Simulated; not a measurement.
**SiC (P6_3mc): C_i (6-fold void), q = 0**

How does the lattice of SiC (P6_3mc) respond to C_i (6-fold void) at charge 0, and which states lie at the filling edge? The model is a cell of 108 host atoms with 1 C put in.

Main program and level: unnamed code; plane-wave PAW DFT, r2SCAN and PBEsol; relaxation and single points of a defect supercell.

## (1) Starting point

The cell holds 109 atoms: 54 Si and 55 C. Cell: a = 9.236 Å, b = 9.236 Å, c = 15.108 Å, α = 90.0°, β = 90.0°, γ = 120.0°. It derives from SiC (space group P6_3mc). Nearest the centre at fractional (0.111, 0.222, 0.437): C109 at 0.00 Å, Si5 at 2.01 Å, Si53 at 2.01 Å, Si17 at 2.01 Å, C8 at 2.01 Å, C56 at 2.01 Å, C20 at 2.01 Å, Si74 at 2.37 Å.

Known beforehand: the electronic dielectric constant, (7.09, 7.09, 7.35), and the static one, (10.43, 10.43, 10.95), computed on the host (DFPT, PBEsol, on the r2SCAN cell), and a cell off the functional's own equilibrium shifts the ionic part.

The cell's shortest repeat is 9.2 Å.

The run is spin-polarised, with the moment locked to 2 μB.

## (2) Geometry, r2SCAN

Random displacements of about 0.05 Å break the site symmetry at the start, so that the relaxation can reach a distorted minimum if there is one. Forces are taken at one point at (¼, ¼, ¼). The moment is locked at 2 μB to get this spin state; other moments, where tried, are runs of their own.

Input file q0_M2.relax/input.yaml:

```yaml
crystal:
  lattice:
    - [9.23599493, 0.0, 0.0]
    - [-4.61799746, 7.99860624, 0.0]
    - [0.0, 0.0, 15.1078644]
  atoms:
    - { symbol: Si, position: [0.11111111, 0.22222222, 0.8329854] }
    - { symbol: Si, position: [0.22222222, 0.11111111, 0.3329854] }
    - { symbol: Si, position: [0.22222222, 0.11111111, 0.66650102] }
    - { symbol: Si, position: [0.11111111, 0.22222222, 0.16650102] }
    - { symbol: Si, position: [0.0, 0.0, 0.49972248] }
[... 2 atom lines left out ...]
    - { symbol: C, position: [0.0, 0.0, 0.37436694] }
    - { symbol: C, position: [0.11111111, 0.22222222, 0.70799668] }
    - { symbol: C, position: [0.22222222, 0.11111111, 0.20799668] }
    - { symbol: C, position: [0.22222222, 0.11111111, 0.54152848] }
[... 2 atom lines left out ...]
    - { symbol: Si, position: [0.22222222, 0.44444444, 0.3329854] }
    - { symbol: Si, position: [0.22222222, 0.44444444, 0.66650102] }
[... 1 atom line left out ...]
    - { symbol: Si, position: [0.0, 0.33333333, 0.49972248] }
[... 2 atom lines left out ...]
    - { symbol: C, position: [0.0, 0.33333333, 0.37436694] }
[... 1 atom line left out ...]
    - { symbol: C, position: [0.22222222, 0.44444444, 0.20799668] }
    - { symbol: C, position: [0.22222222, 0.44444444, 0.54152848] }
[... 2 atom lines left out ...]
    - { symbol: Si, position: [0.22222222, 0.77777778, 0.3329854] }
[... 2 atom lines left out ...]
    - { symbol: Si, position: [0.0, 0.66666667, 0.49972248] }
[... 2 atom lines left out ...]
    - { symbol: C, position: [0.0, 0.66666667, 0.37436694] }
[... 2 atom lines left out ...]
    - { symbol: C, position: [0.22222222, 0.77777778, 0.54152848] }
[... 2 atom lines left out ...]
    - { symbol: Si, position: [0.55555556, 0.11111111, 0.3329854] }
[... 2 atom lines left out ...]
    - { symbol: Si, position: [0.33333333, 0.0, 0.49972248] }
[... 2 atom lines left out ...]
    - { symbol: C, position: [0.33333333, 0.0, 0.37436694] }
[... 2 atom lines left out ...]
    - { symbol: C, position: [0.55555556, 0.11111111, 0.54152848] }
[... 2 atom lines left out ...]
    - { symbol: Si, position: [0.55555556, 0.44444444, 0.3329854] }
[... 2 atom lines left out ...]
    - { symbol: Si, position: [0.33333333, 0.33333333, 0.49972248] }
[... 2 atom lines left out ...]
    - { symbol: C, position: [0.33333333, 0.33333333, 0.37436694] }
[... 2 atom lines left out ...]
    - { symbol: C, position: [0.55555556, 0.44444444, 0.54152848] }
[... 2 atom lines left out ...]
    - { symbol: Si, position: [0.55555556, 0.77777778, 0.3329854] }
[... 2 atom lines left out ...]
    - { symbol: Si, position: [0.33333333, 0.66666667, 0.49972248] }
[... 2 atom lines left out ...]
    - { symbol: C, position: [0.33333333, 0.66666667, 0.37436694] }
[... 2 atom lines left out ...]
    - { symbol: C, position: [0.55555556, 0.77777778, 0.54152848] }
[... 2 atom lines left out ...]
    - { symbol: Si, position: [0.88888889, 0.11111111, 0.3329854] }
    - { symbol: Si, position: [0.88888889, 0.11111111, 0.66650102] }
[... 1 atom line left out ...]
    - { symbol: Si, position: [0.66666667, 0.0, 0.49972248] }
[... 2 atom lines left out ...]
    - { symbol: C, position: [0.66666667, 0.0, 0.37436694] }
[... 1 atom line left out ...]
    - { symbol: C, position: [0.88888889, 0.11111111, 0.20799668] }
    - { symbol: C, position: [0.88888889, 0.11111111, 0.54152848] }
[... 2 atom lines left out ...]
    - { symbol: Si, position: [0.88888889, 0.44444444, 0.3329854] }
[... 2 atom lines left out ...]
    - { symbol: Si, position: [0.66666667, 0.33333333, 0.49972248] }
[... 2 atom lines left out ...]
    - { symbol: C, position: [0.66666667, 0.33333333, 0.37436694] }
[... 2 atom lines left out ...]
    - { symbol: C, position: [0.88888889, 0.44444444, 0.54152848] }
[... 2 atom lines left out ...]
    - { symbol: Si, position: [0.88888889, 0.77777778, 0.3329854] }
[... 2 atom lines left out ...]
    - { symbol: Si, position: [0.66666667, 0.66666667, 0.49972248] }
[... 2 atom lines left out ...]
    - { symbol: C, position: [0.66666667, 0.66666667, 0.37436694] }
[... 2 atom lines left out ...]
    - { symbol: C, position: [0.88888889, 0.77777778, 0.54152848] }
[... 1 atom line left out ...]
    - { symbol: C, position: [0.111111, 0.222222, 0.437048] }
  host:
    repeats: [3, 3, 1]
    atoms:
      - { symbol: Si, position: [0.33333333, 0.66666667, 0.8329854] }
      - { symbol: Si, position: [0.66666667, 0.33333333, 0.3329854] }
      # ... 10 more atoms of the perfect host
basis:
  ecutwfc: 500
  xc_grid: 2
hamiltonian:
  xc: r2scan
  pseudopotentials: { kind: paw, paw: { folder: soft_1 } }
kpoints:
  mp_grid: { grid: [1, 1, 1], shift: [0.25, 0.25, 0.25] }
magnetization:
  spin_polarized: true
  initial_magnetization: 2
  spin_locking: { lock_magnetization: hard }
scf:
  occupations: { method: fixed }
  max_iter: 80
output:
  forces: true
  charged_corrections:
    epsilon: [7.09, 7.09, 7.35]
    static_epsilon: [10.43, 10.43, 10.95]
    defect_position: [0.111111, 0.222222, 0.437048]
relax:
  f_tol: 0.02
  max_steps: 80
  random_displacement: { amplitude: 0.05, seed: 8857 }
checkpoint:
  write: "../q0_M2.relax.run"
  compress: false
  write_wavefunctions: true
  write_every: 100000
```

The run is started by

```bash
$ dft run input.yaml --threads 4 --pin off --max-ram 15073MiB --backend cpu --events-out ev --progress --plain --runs-dir out
```

Numbers of over 12 decimals in the logs are rounded to 6 here.

The log of the run:

```text
[... repeated set-up lines and file paths are left out, and long positions are rounded to six places ...]
Warning: This run holds its total moment fixed (magnetization.spin_locking.lock_magnetization: hard) and mixes its density by anderson or broyden (scf.mixing.algorithm, typed or taken by auto). [...]
Engine: dft, aarch64-unknown-linux-gnu
Pseudopotentials: kind: paw
Pseudopotential: Si, paw, valence charge 4, recommended cutoff 500 eV (meta_gga), soft_1/Si.paw
Pseudopotential: C, paw, valence charge 4, recommended cutoff 500 eV (meta_gga), soft_1/C.paw
Functional definition: r2SCAN
  parameter k0 = 0.174
  parameter k1 = 0.065
  parameter a1 = 4.9479
  exchange = r2scan_x(k0 = k0, k1 = k1, a1 = a1)
  correlation = r2scan_c
Crystal: 109 atoms, lattice volume = 1116.095 Å³
Basis set: ecut = 500 eV, 28399 PW (Γ), exchange–correlation on 144×144×240 points (8 copies of the dense FFT grid, shifted against one another)
Bands: 328, of which v1, the nominal top of the filled ones, is band 218 counted from 1 (217 counted from 0)
Symmetry: 1 space group operations
k-points: 1
Non-local potential: Si, projectors of the file, l = 0: 2, l = 1: 2, l = 2: 1
Non-local potential: C, projectors of the file, l = 0: 2, l = 1: 2, l = 2: 1
PAW form: soft (Blöchl's): semilocal exchange-correlation on the pseudo side does not see the compensation charge
PAW frozen core: Si, regenerated for the run's functional (the file was generated under x = pbe(κ = 0.804, μ = 0.219515), c = pbe(β = 0.066725))
PAW frozen core: C, regenerated for the run's functional (the file was generated under x = pbe(κ = 0.804, μ = 0.219515), c = pbe(β = 0.066725))
PAW one-centre angular grid: Si, 302 points (default); XC on 160 Gauss nodes
PAW one-centre angular grid: C, 302 points (default); XC on 219 of its mesh's 2255 points in the sphere
Initial density: superposition of atomic densities (chi_scale 0.1, normalization cell)
Starting moments: Σ|m| = 2 μB on 109 of 109 sites
Initial wavefunctions: pseudopotential atomic-orbital guess
Functional: x = r2scan, c = r2scan; τ floored in thin density (d = 2e-4 eV/Å³)
SCF iter   1: F=—  HF=-48445.139641 eV  |F-HF|=—  |Δ(HF+E_count)|=         —  Δρ=7.23e-2 (↑7.23e-2 ↓7.20e-2)  dr2=2.85e2  dr2_τ=7.51e0  dr2_m=5.32e-1  M=2.000 μB ∫|m|=2.018 μB  β_m=1.20  ethr=3.10e-3  ⟨swp⟩=5.0  Hψ=2248  notcnv=0  defer=210
preconditioner: auto → Resta (q_TF=auto, 2.333 Å⁻¹)  ε∞=3.9  [insulator: Δε(μ)=0.403 eV  Ē_g=13.727 eV  n_scr=244 (ndim 8)  ℏωp=23.2 eV  f_vac=0.000  ε∞_Penn≈3.9]
spin=Collinear: Resta preconditioning applied to the charge; magnetization (m = ρ↑ − ρ↓) channel mixes plain (no charge-response kernel on spin).
SCF iter   2: F=—  HF=-48389.684124 eV  |F-HF|=—  |Δ(HF+E_count)|=    5.55e1  Δρ=4.19e-2 (↑4.19e-2 ↓4.18e-2)  dr2=9.35e1  dr2_τ=3.89e-1  dr2_m=1.28e-2  M=2.000 μB ∫|m|=2.163 μB  β_m=1.20  ethr=3.10e-3  ⟨swp⟩=3.0  Hψ=1130  notcnv=0  defer=212  κ⁻¹=1.0e0(r=1)
SCF iter   3: F=—  HF=-48372.393876 eV  |F-HF|=—  |Δ(HF+E_count)|=    1.73e1  Δρ=1.59e-2 (↑1.57e-2 ↓1.59e-2)  dr2=7.73e0  dr2_τ=3.69e-2  dr2_m=1.24e-2  M=2.000 μB ∫|m|=2.267 μB  β_m=1.20  ethr=3.10e-3  ⟨swp⟩=3.0  Hψ=1021  notcnv=0  defer=211  κ⁻¹=6.3e-2(r=2)
SCF iter   4: F=—  HF=-48373.247361 eV  |F-HF|=—  |Δ(HF+E_count)|=   8.53e-1  Δρ=1.05e-2 (↑1.05e-2 ↓1.04e-2)  dr2=2.76e0  dr2_τ=1.49e-2  dr2_m=1.96e-3  M=2.000 μB ∫|m|=2.224 μB  β_m=1.20  ethr=1.77e-3  ⟨swp⟩=3.0  Hψ=1002  notcnv=0  defer=215  κ⁻¹=3.5e-3(r=3)
SCF iter   5: F=—  HF=-48373.701527 eV  |F-HF|=—  |Δ(HF+E_count)|=   4.54e-1  Δρ=1.57e-3 (↑1.40e-3 ↓1.57e-3)  dr2=5.28e-2  dr2_τ=1.29e-3  dr2_m=5.62e-3  M=2.000 μB ∫|m|=2.189 μB  β_m=1.20  ethr=6.33e-4  ⟨swp⟩=3.0  Hψ=895  notcnv=0  defer=214  κ⁻¹=1.5e-4(r=4)
SCF iter   6: F=—  HF=-48373.724424 eV  |F-HF|=—  |Δ(HF+E_count)|=   2.29e-2  Δρ=8.06e-4 (↑7.23e-4 ↓8.06e-4)  dr2=1.81e-2  dr2_τ=1.13e-4  dr2_m=3.31e-4  M=2.000 μB ∫|m|=2.196 μB  β_m=1.20  ethr=1.21e-5  ⟨swp⟩=4.0  Hψ=896  notcnv=0  defer=216  κ⁻¹=9.0e-5(r=5)
SCF iter   7: F=—  HF=-48373.728463 eV  |F-HF|=—  |Δ(HF+E_count)|=   4.04e-3  Δρ=4.62e-4 (↑4.62e-4 ↓4.62e-4)  dr2=5.22e-3  dr2_τ=5.24e-5  dr2_m=1.32e-4  M=2.000 μB ∫|m|=2.195 μB  β_m=1.20  ethr=4.14e-6  ⟨swp⟩=3.0  Hψ=1004  notcnv=0  defer=216  κ⁻¹=2.2e-5(r=6)
SCF iter   8: F=—  HF=-48373.729771 eV  |F-HF|=—  |Δ(HF+E_count)|=   1.31e-3  Δρ=2.32e-4 (↑2.32e-4 ↓2.26e-4)  dr2=1.31e-3  dr2_τ=1.04e-5  dr2_m=1.40e-5  M=2.000 μB ∫|m|=2.191 μB  β_m=1.20  ethr=1.20e-6  ⟨swp⟩=2.5  Hψ=994  notcnv=0  defer=216  κ⁻¹=2.8e-6(r=7)
SCF iter   9: F=—  HF=-48373.730326 eV  |F-HF|=—  |Δ(HF+E_count)|=   5.56e-4  Δρ=1.02e-4 (↑8.99e-5 ↓1.02e-4)  dr2=2.42e-4  dr2_τ=2.06e-6  dr2_m=4.60e-6  M=2.000 μB ∫|m|=2.191 μB  β_m=1.20  ethr=2.99e-7  ⟨swp⟩=2.0  Hψ=889  notcnv=0  defer=216  κ⁻¹=8.4e-7(r=8)
SCF iter  10: F=—  HF=-48373.730441 eV  |F-HF|=—  |Δ(HF+E_count)|=   1.15e-4  Δρ=5.15e-5 (↑3.72e-5 ↓5.15e-5)  dr2=4.79e-5  dr2_τ=2.47e-7  dr2_m=1.93e-6  M=2.000 μB ∫|m|=2.191 μB  β_m=1.20  ethr=5.55e-8  ⟨swp⟩=2.0  Hψ=886  notcnv=0  defer=216  κ⁻¹=4.4e-7(r=8)
SCF iter  11: F=—  HF=-48373.730468 eV  |F-HF|=—  |Δ(HF+E_count)|=   2.75e-5  Δρ=1.80e-5 (↑1.38e-5 ↓1.80e-5)  dr2=7.80e-6  dr2_τ=4.08e-8  dr2_m=4.29e-7  M=2.000 μB ∫|m|=2.191 μB  β_m=1.20  ethr=2.29e-9  ⟨swp⟩=5.0  Hψ=2137  notcnv=0  κ⁻¹=1.8e-6(r=8)
SCF iter  12: F=-48373.730472 eV  HF=-48373.730472 eV  |F-HF|=5.94e-7  |Δ(HF+E_count)|=   3.45e-6  Δρ=8.85e-6 (↑8.85e-6 ↓8.46e-6)  dr2=2.21e-6  dr2_τ=1.18e-8  dr2_m=1.05e-7  M=2.000 μB ∫|m|=2.191 μB  ethr=1.79e-9  ⟨swp⟩=4.0  Hψ=1701  notcnv=0
SCF 1 converged in 12 iterations: F = -48373.730472 eV  dr2 = 2.21e-6
  greatest PAW one-centre occupation: 0.797 electrons in one spin orbital (limit 2), on the C atom at site 108 (counted from 0), in its partial waves of l = 0
relax step   1: F+E_penalty+E_count = -48373.73047246 eV  Δ(F+E_penalty+E_count) = +0.000e0 eV  max|allowed force component| = 2.504e0 eV/Å  Δτ_max = 0.0000 Å  (12 SCF iters, dr2 threshold 1.00e-5 eV, accepted)
[... the SCF cycles and remarks between the steps are left out from here to the last step ...]
relax step   2: F+E_penalty+E_count = -48376.82914562 eV  Δ(F+E_penalty+E_count) = -3.099e0 eV  max|allowed force component| = 1.779e0 eV/Å  Δτ_max = 0.0832 Å  (8 SCF iters, dr2 threshold 1.00e-4 eV, accepted)
relax step   3: F+E_penalty+E_count = -48378.05639218 eV  Δ(F+E_penalty+E_count) = -1.227e0 eV  max|allowed force component| = 2.166e0 eV/Å  Δτ_max = 0.1191 Å  (7 SCF iters, dr2 threshold 1.00e-4 eV, accepted)
[...]
relax step  10: F+E_penalty+E_count = -48380.74050223 eV  Δ(F+E_penalty+E_count) = -1.320e-1 eV  max|allowed force component| = 5.964e-1 eV/Å  Δτ_max = 0.2000 Å  (8 SCF iters, dr2 threshold 1.00e-4 eV, accepted)
relax step  11: F+E_penalty+E_count = -48380.81302421 eV  Δ(F+E_penalty+E_count) = -7.252e-2 eV  max|allowed force component| = 5.171e-1 eV/Å  Δτ_max = 0.2000 Å  (8 SCF iters, dr2 threshold 4.25e-5 eV, accepted)
relax step  12: F+E_penalty+E_count = -48381.01797572 eV  Δ(F+E_penalty+E_count) = -2.050e-1 eV  max|allowed force component| = 4.532e-1 eV/Å  Δτ_max = 0.2000 Å  (9 SCF iters, dr2 threshold 3.19e-5 eV, accepted)
relax step  13: F+E_penalty+E_count = -48380.79347697 eV  Δ(F+E_penalty+E_count) = +2.245e-1 eV  max|allowed force component| = 3.925e0 eV/Å  Δτ_max = 0.1913 Å  (8 SCF iters, dr2 threshold 1.00e-4 eV, rejected (line search))
relax step  14: F+E_penalty+E_count = -48381.09796336 eV  Δ(F+E_penalty+E_count) = -7.999e-2 eV  max|allowed force component| = 2.435e-1 eV/Å  Δτ_max = 0.0957 Å  (11 SCF iters, accepted)
relax step  15: F+E_penalty+E_count = -48381.12149992 eV  Δ(F+E_penalty+E_count) = -2.354e-2 eV  max|allowed force component| = 2.276e-1 eV/Å  Δτ_max = 0.1000 Å  (8 SCF iters, dr2 threshold 1.71e-5 eV, accepted)
relax step  16: F+E_penalty+E_count = -48381.13317494 eV  Δ(F+E_penalty+E_count) = -1.168e-2 eV  max|allowed force component| = 8.564e-2 eV/Å  Δτ_max = 0.0249 Å  (6 SCF iters, dr2 threshold 1.50e-5 eV, accepted)
relax step  17: F+E_penalty+E_count = -48381.13429153 eV  Δ(F+E_penalty+E_count) = -1.117e-3 eV  max|allowed force component| = 1.385e-2 eV/Å  Δτ_max = 0.0061 Å  (6 SCF iters, dr2 threshold 1.04e-6 eV, accepted)
iter 1 solved again at ethr=1.67e-10 eV; its pass at ethr=3.10e-3 eV (dr2=7.26e-7 eV) is discarded
SCF iter   1: F=—  HF=-48381.134291 eV  |F-HF|=—  |Δ(HF+E_count)|=         —  Δρ=5.20e-6 (↑5.08e-6 ↓5.20e-6)  dr2=7.26e-7  dr2_τ=4.37e-9  dr2_m=8.52e-9  M=2.000 μB ∫|m|=2.126 μB  β_m=1.20  ethr=1.67e-10  ⟨swp⟩=1.0  Hψ=1478  notcnv=0  defer=212
SCF iter   2: F=—  HF=-48381.134291 eV  |F-HF|=—  |Δ(HF+E_count)|=   1.05e-7  Δρ=3.76e-6 (↑3.74e-6 ↓3.76e-6)  dr2=3.86e-7  dr2_τ=2.09e-9  dr2_m=3.87e-10  M=2.000 μB ∫|m|=2.126 μB  β_m=1.20  ethr=1.67e-10  ⟨swp⟩=2.0  Hψ=668  notcnv=0  defer=212  κ⁻¹=1.0e0(r=1)
SCF iter   3: F=-48381.134292 eV  HF=-48381.134292 eV  |F-HF|=2.00e-8  |Δ(HF+E_count)|=   1.38e-7  Δρ=1.07e-6 (↑1.07e-6 ↓1.05e-6)  dr2=3.27e-8  dr2_τ=3.73e-10  dr2_m=1.21e-9  M=2.000 μB ∫|m|=2.126 μB  ethr=2.29e-11  ⟨swp⟩=2.5  Hψ=1878  notcnv=0
SCF 18 converged in 3 iterations: F = -48381.134292 eV  dr2 = 3.27e-8
relax step  18: F+E_penalty+E_count = -48381.13429165 eV  Δ(F+E_penalty+E_count) = -1.221e-7 eV  max|allowed force component| = 1.372e-2 eV/Å  Δτ_max = 0.0000 Å  (3 SCF iters, accepted)
NSCF: frozen V_eff on 1 k-points
the band table was solved once a step of the walk had ended and its energy, with any forces and stress, was formed, with the checks that follow a solve (3350 applications of the Hamiltonian). They found nothing against the state; [...]
iter 1 solved again at ethr=7.50e-12 eV; its pass at ethr=3.10e-3 eV (dr2=3.27e-8 eV) is discarded
SCF iter   1: F=—  HF=-48381.134292 eV  |F-HF|=—  |Δ(HF+E_count)|=         —  Δρ=1.07e-6 (↑1.07e-6 ↓1.05e-6)  dr2=3.27e-8  dr2_τ=3.74e-10  dr2_m=1.21e-9  M=2.000 μB ∫|m|=2.126 μB  β_m=1.20  ethr=7.50e-12  ⟨swp⟩=1.0  Hψ=1826  notcnv=0
SCF iter   2: F=-48381.134292 eV  HF=-48381.134292 eV  |F-HF|=1.18e-8  |Δ(HF+E_count)|=   1.16e-8  Δρ=7.77e-7 (↑7.77e-7 ↓7.74e-7)  dr2=1.92e-8  dr2_τ=1.04e-10  dr2_m=4.80e-11  M=2.000 μB ∫|m|=2.126 μB  ethr=7.50e-12  ⟨swp⟩=3.0  Hψ=1428  notcnv=0
SCF 19 converged in 2 iterations: F = -48381.134292 eV  dr2 = 1.92e-8
NSCF: frozen V_eff on 1 k-points
the band table was solved once a step of the walk had ended and its energy, with any forces and stress, was formed, with the checks that follow a solve (2108 applications of the Hamiltonian). They found nothing against the state; [...]
SCF converged after 2 iterations
Stability not checked: this state was not tested for a lower state beside it, because the mixer in use, unlike msr1, does not test its closes by its own steps (another_mixer; see scf.mixing.algorithm and scf.lower_state_search)
Magnetization: 2.0000 μB (219.0000 up, 217.0000 down)
Absolute magnetization: 2.1272 μB (∫|ρ↑−ρ↓|, with the PAW one-centre terms)
Spin contamination: 0.0122 ħ² per cell (⟨S²⟩ above its minimum at these occupations)
Per-site moments (μB) at R_I (Å): [(1.9337628635149122e-5, 0.774498), (0.015980, 0.731707), (0.00146462, 0.773924), [... 106 left out ...]
Free energy (F): -48381.134292 eV
Harris-Foulkes:  -48381.134292 eV  (|F-HF|=1.18e-8)
Internal energy: -48381.134292 eV  (E = F + TS)
E sigma→0 (E₀):  -48381.134292 eV
Fermi energy:    10.917251 (↑ 10.917251, ↓ 9.180428) eV
--- Per-component energies (eV) ---
  E_band       = 1398.866726
  E_kinetic    = 7325.871415
  E_local      = -5258.084506  (includes V_loc(G=0)·N_el)
  E_nonlocal   = 2410.193835
  E_hartree    = 1786.963797
  E_xc         = -5533.209548
  E_vxc        = -6437.819876  (∫ρ·V_xc dr)
  E_paw        = -33578.190493  (= ΣΔE_a)
  E_vpaw       = -514.998309  (= ΣTr[D̂ρ^β])
  E_aug_tail   = 0.000806  (compensation charges beyond the density's cutoff)
  E_vtau       = 299.775678  (kinetic-family band-sum trace: ∫τ·v_τ [+ j·A + Jᵃ·Aᵃ] dr)
  E_ewald      = -15529.189647
  E_core_change = -5.489951  (= ΣΔE_core)
  E_smearing   = -0.000000  (= −TS)
  E_closure    = -0.000000  (closes the sum)
  Σ components = -48381.134292   (vs F -48381.134292, Δ=0.00e0)
--- Forces (eV/Å), atoms counted from 1 ---
  atom   1  Si     0.00143499    -0.00368651     0.00183164
  atom   2  Si    -0.00183776     0.01128904     0.00525862
  [... 2 atoms left out ...]
  atom   5  Si     0.00503062    -0.00387745    -0.00131490
  [... 2 atoms left out ...]
  atom   8  C      0.00303948    -0.00489916    -0.00034598
  [... 5 atoms left out ...]
  atom  14  Si    -0.00259185     0.00370383    -0.01301922
  [... 2 atoms left out ...]
  atom  17  Si    -0.00712264    -0.00135281    -0.00107268
  [... 2 atoms left out ...]
  atom  20  C      0.00374472     0.00332971     0.00127794
  [... 32 atoms left out ...]
  atom  53  Si     0.00792905    -0.00732625     0.01027886
  [... 2 atoms left out ...]
  atom  56  C     -0.00019155    -0.00631951     0.00811041
  [... 17 atoms left out ...]
  atom  74  Si     0.00223934     0.00369951    -0.00427629
  [... 34 atoms left out ...]
  atom 109  C      0.00283419    -0.00557246     0.00447571
  max |Σ_I F_I| component: 4.43e-2 eV/Å
--- Band table (eV) ---
  k-point 0 ↑: bands = ["-6.8757", "-6.3189", "-6.0752", "-5.9477", [... 320 left out ...] "18.2284", "18.2487", "18.2706", "18.2857"]
  k-point 0 ↓: bands = ["-6.4915", "-6.2110", "-6.0137", "-5.9329", [... 320 left out ...] "18.2414", "18.2668", "18.2856", "18.3056"]
--- Relaxed structure (18 steps of the walk, 17 accepted, 0 SCFs on fresh bases) ---
  F+E_penalty+E_count = -48381.13429165 eV   max|allowed force component| = 1.372e-2 eV/Å
  atoms:
    - { symbol: Si, position: [0.108986, 0.220520, 0.834529] }
    - { symbol: Si, position: [0.216814, 0.087198, 0.324373] }
    [... 2 atoms left out ...]
    - { symbol: Si, position: [-0.000699, 0.002012, 0.499930] }
    [... 2 atoms left out ...]
    - { symbol: C, position: [0.001533, 0.000885, 0.373722] }
    [... 5 atoms left out ...]
    - { symbol: Si, position: [0.207670, 0.455842, 0.335799] }
    [... 2 atoms left out ...]
    - { symbol: Si, position: [-0.004522, 0.335087, 0.502471] }
    [... 2 atoms left out ...]
    - { symbol: C, position: [-0.009595, 0.332984, 0.376328] }
    [... 32 atoms left out ...]
    - { symbol: Si, position: [0.323354, 0.340338, 0.517206] }
    [... 2 atoms left out ...]
    - { symbol: C, position: [0.363697, 0.300010, 0.346250] }
    [... 17 atoms left out ...]
    - { symbol: Si, position: [0.888579, 0.111450, 0.333686] }
    [... 34 atoms left out ...]
    - { symbol: C, position: [0.298713, 0.365429, 0.403996] }
```

Run time: 17 min. Hardware: 4 threads of Arm Neoverse V2, shared host; peak memory 5.3 GiB; 69 min of CPU time.

[end of part 1 of 3]

[Logs are printed without paths, hosts, clocks, repeated set-up lines and the standing remarks that a program may print on its own settings, such as how far it seeks lower states.]

[Hosts, paths, dates, database ids (printed as entryN), source tags and the programs' standing remarks are cut or masked in the printed files.]

[A defect's name tells the site on which it was built; relaxed atoms can leave that site.]

[For some hosts the program warned that the k-mesh of the response run may be too coarse for force constants and the static dielectric constant; such warnings are not shown here.]
